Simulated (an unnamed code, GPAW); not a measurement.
# MoS2 (model structure) sheet: optical absorption

A sheet has no bulk dielectric constant, so the results for MoS2 (model structure) are given per area. The cell was made here by substitution or stacking, whether or not such a phase is known. The cell is first relaxed with the unnamed code.

Main program and level: GPAW 26.7.0; DFT, PBE, plane-wave PAW (GPAW data sets), scalar-relativistic, RPA, optical limit.

This is a report of a sequence of runs, with most program output left out.

**1. The starting structure**

The cell holds 3 atoms: 1 Mo and 2 S. Cell: a = 3.093 Å, b = 3.093 Å, c = 29.962 Å, α = 90.0°, β = 90.0°, γ = 120.0°. All Se replaced by S in a single layer of MoSe2. Vacuum lies along c. The height across the vacuum is the one that the program set for its solve, not the one typed.

**2. Relaxation**

Spectra hang on bond lengths, so the cell is first brought to its minimum.

This step: DFT, PBE, plane-wave PAW, default files, scalar-relativistic, relaxation (unnamed code).

The input, input.yaml:

```yaml
crystal:
  lattice:
    - [3.093477419, -5.8e-09, 0.0]
    - [-1.5467387045, 2.6790300338, 0.0]
    - [0.0, 0.0, 19.30763106]
  atoms:
    - { symbol: Mo, position: [0.0, 0.0, 0.5] }
    - { symbol: S, position: [0.3333333333, 0.6666666667, 0.57978623] }
    - { symbol: S, position: [0.3333333333, 0.6666666667, 0.42021377] }
  periodic: [true, true, false]
kpoints:
  mp_grid: { grid: [8, 8, 1] }
scf:
  occupations: { method: fermi_dirac, width: 0.05 }
hamiltonian:
  xc: pbe
output:
  forces: true
  stress: true
relax:
  f_tol: 0.02
  max_steps: 50
  cell: {}
```

The run is started by

```sh
dft run input.yaml --threads 1 --pin off --max-ram 4096MiB --backend cpu --events-out ev --progress --plain --runs-dir out
```

The job ended after 17 s (1 thread of Arm Neoverse V2, shared host; peak memory 0.4 GiB).

With the open boundary the program solves in a cell lengthened to 30.0 Å along the normal; volumes below are of that cell.

The steps of the relaxation:

| step | energy less that of the first step (eV) | largest force component (eV/Å) | volume (Å³) |
| --- | --- | --- | --- |
| 1 | 0.0000 | 1.0965 | 248.31 |
| 2 | -0.1349 | 0.0431 | 264.25 |
| 3 | -0.1352 | 0.0434 | 262.83 |
| 4 | -0.1354 | 0.0016 | 263.18 |
| 5* | -0.1357 | 0.0018 | 263.18 |

Relaxation steps marked * repeat the geometry before them on a plane-wave basis chosen anew for their cell, so energy and pressure can jump there.

Forces are held to the 12 operations that the run works with; a distortion that breaks them can't arise in this run.

```
cell as run  before  after  change
      a (Å)   3.093  3.185  +3.0 %
      b (Å)   3.093  3.185  +3.0 %
```

The atoms that moved most (Å, along periodic axes as changes of fractional coordinates times the final cell, across vacuum about the mean position):

```csv
atom,dx,dy,dz,length
S3,0.000,0.000,-0.022,0.022
S2,0.000,0.000,0.022,0.022
```

The relaxed structure:

```xyz
3
Lattice="3.1847 0.0000 0.0000 -1.5924 2.7581 0.0000 0.0000 0.0000 29.9619" Properties=species:S:1:pos:R:3
Mo    0.0000    0.0000    9.6538
S     0.0000    1.8387   11.2166
S     0.0000    1.8387    8.0910
```

The relaxation ends with a largest force component of 0.0018 eV/Å.

**3. Ground state**

First the ground state: is it a metal or has it a gap?

This step: DFT, PBE, plane-wave PAW (GPAW data sets), scalar-relativistic, ground state (GPAW 26.7.0).

The cell differs from the one that the last finished run ended in (c 29.962 → 19.308 Å).

The input, gs.py:

```python
from ase import Atoms
from ase.dft.bandgap import bandgap
from gpaw import GPAW, PW, FermiDirac

atoms = Atoms(['Mo', 'S', 'S'],
              cell=[[3.184736567706, -0.000000005973, 0.000000000000],
                    [-1.592368278680, 2.758062774981, 0.000000000000],
                    [0.000000000000, 0.000000000000, 19.307631060000]],
              scaled_positions=[[0.000000000000, 0.000000000000, 0.500000000000],
                                [0.333333333333, 0.666666666667, 0.580940990200],
                                [0.333333333333, 0.666666666667, 0.419059009800]],
              pbc=[True, True, False])
atoms.calc = GPAW(mode=PW(450), xc='PBE', kpts={'size': (8, 8, 1), 'gamma': True},
                  occupations=FermiDirac(0.05), maxiter=150, txt='gs.txt')
print('energy (eV)', atoms.get_potential_energy())
print('Fermi level (eV)', atoms.calc.get_fermi_level())
print('valence electrons', atoms.calc.get_number_of_electrons())
print('gap (eV)', bandgap(atoms.calc, output=None)[0])
print('direct gap (eV)', bandgap(atoms.calc, direct=True, output=None)[0])
atoms.calc.write('gs.gpw')
```

The run is started by

```sh
OMP_NUM_THREADS=1 python gs.py
```

Read-outs, printed or worked out from the files:

* energy: -22.10 eV
* Fermi energy: -0.8201 eV
* gap on the k-mesh: 1.816 eV
* direct gap on the mesh: 1.962 eV
* electrons: 26

There is a gap, 1.82 eV on this mesh (points off the mesh can give less), so no carriers' term is needed.

**4. Bands for the response**

At the fixed density, many empty bands are solved on the mesh of the response, since the spectrum sums over them.

This step: DFT, PBE, plane-wave PAW (GPAW data sets), scalar-relativistic, bands at fixed density (GPAW 26.7.0).

The input, nscf.py:

```python
from ase.dft.bandgap import bandgap
from gpaw import GPAW, FermiDirac

calc = GPAW('gs.gpw').fixed_density(kpts={'size': (24, 24, 1), 'gamma': True}, nbands=52, convergence={'bands': 46},
                                    occupations=FermiDirac(0.001), txt='nscf.txt')
print('gap (eV)', bandgap(calc, output=None)[0])
print('direct gap (eV)', bandgap(calc, direct=True, output=None)[0])
print('top band over the Fermi level (eV)', min(calc.get_eigenvalues(kpt=k)[45] for k in range(len(calc.get_ibz_k_points()))) - calc.get_fermi_level())
calc.write('full.gpw', mode='all')
```

The run is started by

```sh
OMP_NUM_THREADS=1 python nscf.py
```

Read-outs, printed or worked out from the files:

- gap on the k-mesh: 1.639 eV
- direct gap on the mesh: 1.658 eV

**5. Dielectric function, RPA**

Local fields let the induced charge screen the field inside the cell, which as a rule lowers ε, most along directions where the density is uneven.

This step: DFT, PBE, plane-wave PAW (GPAW data sets), scalar-relativistic, RPA, optical limit (GPAW 26.7.0).

The input, df.py:

```python
from gpaw.response.df import DielectricFunction

df = DielectricFunction('full.gpw', frequencies={'type': 'nonlinear', 'domega0': 0.03, 'omega2': 8},
                        ecut=50,
                        eta=0.1,
                        nbands=46,
                        truncation='2D',
                        txt='df.txt')
for direction in ['x', 'z']:
    df.get_polarizability(xc='RPA', direction=direction, filename=f'df_{direction}.csv')
```

The run is started by

```sh
OMP_NUM_THREADS=1 python df.py
```

This step gave:

```
static polarisability along x : 6.141 Å
strongest absorbance peak     : 2.924 eV
peak absorbance               : 21.30 %
```

Some rows of df_x.csv (energy; Re and Im without local fields; Re and Im with them):

```text
0.000000, 6.566243, -0.000000, 6.141529, -0.000000
0.460735, 6.706331, 0.063377, 6.266807, 0.056552
0.943989, 7.230628, 0.168127, 6.731649, 0.147889
1.451455, 8.729586, 0.590087, 8.025546, 0.495904
1.984998, 9.577094, 3.238411, 8.874933, 2.643460
2.546682, 12.918355, 9.431996, 12.321581, 6.745030
3.138794, 0.479673, 7.159296, 0.028617, 9.314344
3.763875, 1.310280, 7.059298, 0.861163, 7.122210
4.424758, -0.505841, 6.225017, -0.998447, 6.058908
5.124608, -1.298677, 5.400506, -1.440083, 4.799163
5.866977, -1.186003, 4.171663, -0.895071, 3.652247
6.655862, -1.775008, 2.285293, -1.811730, 2.304031
7.495775, -1.318415, 1.800882, -1.321513, 1.754484
8.391833, -0.521443, 0.924522, -0.726380, 0.938952
9.349861, 0.061323, 1.593769, -0.277462, 1.408857
10.376517, -0.064368, 2.675071, -0.234359, 2.023209
11.479449, -1.141948, 1.916903, -0.975297, 1.582102
12.667487, -1.226035, 1.444044, -0.928363, 1.116772
13.950874, -1.294679, 1.095135, -0.943973, 0.909969
15.341572, -1.210218, 0.740884, -0.856066, 0.627641
16.853625, -0.997288, 0.379426, -0.593025, 0.401030
```

The absorbance of the free sheet, E ∥ x has structure finer than the step of the table below, so its rows give means over 0.5 eV, whole bins alone (the curve runs from 0 to 17.5 eV). Peaks (eV: height): 2.94: 21.3, 4.24: 16.2, 6.23: 13.7, 10.88: 13.3.

Values under the direct gap are tails of Lorentzian lines. Absorbance of the free sheet, E ∥ x against photon energy; means over each step:

| photon energy (eV) | absorbance of the free sheet, E ∥ x (%) |
| --- | --- |
| 0.5 | 0.0222 |
| 1.0 | 0.114 |
| 1.5 | 0.854 |
| 2.0 | 3.32 |
| 2.5 | 9.21 |
| 3.0 | 18.2 |
| 3.5 | 14.2 |
| 4.0 | 14.4 |
| 4.5 | 14.5 |
| 5.0 | 12.8 |
| 5.5 | 10.9 |
| 6.0 | 12.6 |
| 6.5 | 10.6 |
| 7.0 | 8.23 |
| 7.5 | 7.93 |
| 8.0 | 5.22 |
| 8.5 | 4.89 |
| 9.0 | 7.15 |
| 9.5 | 7.71 |
| 10.0 | 8.88 |
| 10.5 | 12.0 |
| 11.0 | 12.3 |
| 11.5 | 10.1 |
| 12.0 | 10.1 |
| 12.5 | 8.39 |
| 13.0 | 8.10 |
| 13.5 | 7.79 |
| 14.0 | 7.28 |
| 14.5 | 6.61 |
| 15.0 | 6.25 |
| 15.5 | 5.52 |
| 16.0 | 5.15 |
| 16.5 | 3.73 |
| 17.0 | 4.34 |

The Im polarisability per area has structure finer than the step of the table below, so its rows give means over 0.5 eV, whole bins alone (the curve runs from 0 to 17.5 eV). Peaks (eV: height): E ∥ x 2.90: 14.8; E ∥ z 8.96: 0.118, 15.44: 0.199, 16.54: 0.243.

Values under the direct gap are tails of Lorentzian lines. Table of Im polarisability per area by photon energy; means over each step:

| photon energy (eV) | E ∥ x (Å) | E ∥ z (Å) |
| --- | --- | --- |
| 0.5 | 0.0635 | 1.5e-4 |
| 1.0 | 0.172 | 3.1e-4 |
| 1.5 | 0.855 | 5.0e-4 |
| 2.0 | 2.69 | 7.9e-4 |
| 2.5 | 6.44 | 0.00211 |
| 3.0 | 11.9 | 0.00595 |
| 3.5 | 7.51 | 0.0105 |
| 4.0 | 6.66 | 0.0117 |
| 4.5 | 5.99 | 0.0216 |
| 5.0 | 4.62 | 0.0181 |
| 5.5 | 3.52 | 0.0209 |
| 6.0 | 3.80 | 0.0317 |
| 6.5 | 2.92 | 0.0326 |
| 7.0 | 2.03 | 0.0531 |
| 7.5 | 1.81 | 0.0522 |
| 8.0 | 1.09 | 0.0679 |
| 8.5 | 0.951 | 0.0844 |
| 9.0 | 1.34 | 0.103 |
| 9.5 | 1.38 | 0.0743 |
| 10.0 | 1.53 | 0.0751 |
| 10.5 | 2.04 | 0.0825 |
| 11.0 | 2.01 | 0.0821 |
| 11.5 | 1.54 | 0.109 |
| 12.0 | 1.48 | 0.103 |
| 12.5 | 1.16 | 0.117 |
| 13.0 | 1.07 | 0.125 |
| 13.5 | 0.986 | 0.117 |
| 14.0 | 0.885 | 0.130 |
| 14.5 | 0.770 | 0.151 |
| 15.0 | 0.700 | 0.162 |
| 15.5 | 0.594 | 0.189 |
| 16.0 | 0.535 | 0.184 |
| 16.5 | 0.370 | 0.232 |
| 17.0 | 0.420 | 0.222 |

Re polarisability per area against photon energy:

```
photon energy (eV)  E ∥ x (Å)  E ∥ z (Å)
               0.0       6.14      0.372
               0.5       6.29      0.372
               1.0       6.82      0.373
               1.5       8.25      0.375
               2.0       8.88      0.378
               2.5       12.0      0.384
               3.0       1.35      0.388
               3.5       1.42      0.390
               4.0      0.283      0.396
               4.5      -1.07      0.397
               5.0     -0.863      0.398
               5.5      -1.06      0.412
               6.0     -0.958      0.411
               6.5      -2.19      0.429
               7.0      -1.78      0.422
               7.5      -1.32      0.430
               8.0      -1.14      0.439
               8.5     -0.490      0.446
               9.0     -0.153      0.409
               9.5     -0.170      0.419
              10.0     0.0871      0.436
              10.5     -0.175      0.422
              11.0     -0.905      0.461
              11.5     -0.986      0.450
              12.0     -0.822      0.461
              12.5      -1.00      0.474
              13.0     -0.892      0.475
              13.5     -0.928      0.485
              14.0     -0.943      0.498
              14.5     -0.925      0.520
              15.0     -0.836      0.534
              15.5     -0.836      0.526
              16.0     -0.829      0.572
              16.5     -0.690      0.565
              17.0     -0.560      0.562
```

**6. What came out**

* static polarisability along x: 6.14 Å
* strongest absorbance peak: 2.92 eV
* peak absorbance: 21.3 %

In words: At this level (PBE, RPA) the MoS2 sheet has a static in-plane polarisability of 6.14 Å and absorbs 4.1 % of green light at normal incidence. In the base run the highest peak of the absorbance is 21.3 % of normally incident light, at 2.92 eV (E ∥ x, up to 17 eV). On the mesh the gap is 1.64 eV and the least direct gap 1.66 eV. Excitons and phonon-assisted transitions are missing; PBE gaps are as a rule too small, which pulls the onset down and the polarisability up. The sum runs over mesh points, so small or evenly spaced maxima can still be ripples of the mesh. The curves end at 17 eV, about where the summed bands run out. GPAW gives the polarisability directly, with the Coulomb interaction cut off across the sheet. In this version of GPAW the matrix elements of the optical limit are incomplete, which can lower ε − 1 by up to a tenth where first-row anions or d states rule, and shift it by more in d metals. Besides steps told in other documents, this task had 1 step that the program refused or didn't finish; those not told in a step above aren't shown.

[Machine, clock and banner lines and Python warnings are left out of the logs.]

[Logs are printed without paths, hosts, clocks, repeated set-up lines and the standing remarks that a program may print on its own settings, such as how far it seeks lower states.]

[Hosts, paths, dates, database ids (printed as entryN), source tags and the programs' standing remarks are cut or masked in the printed files.]
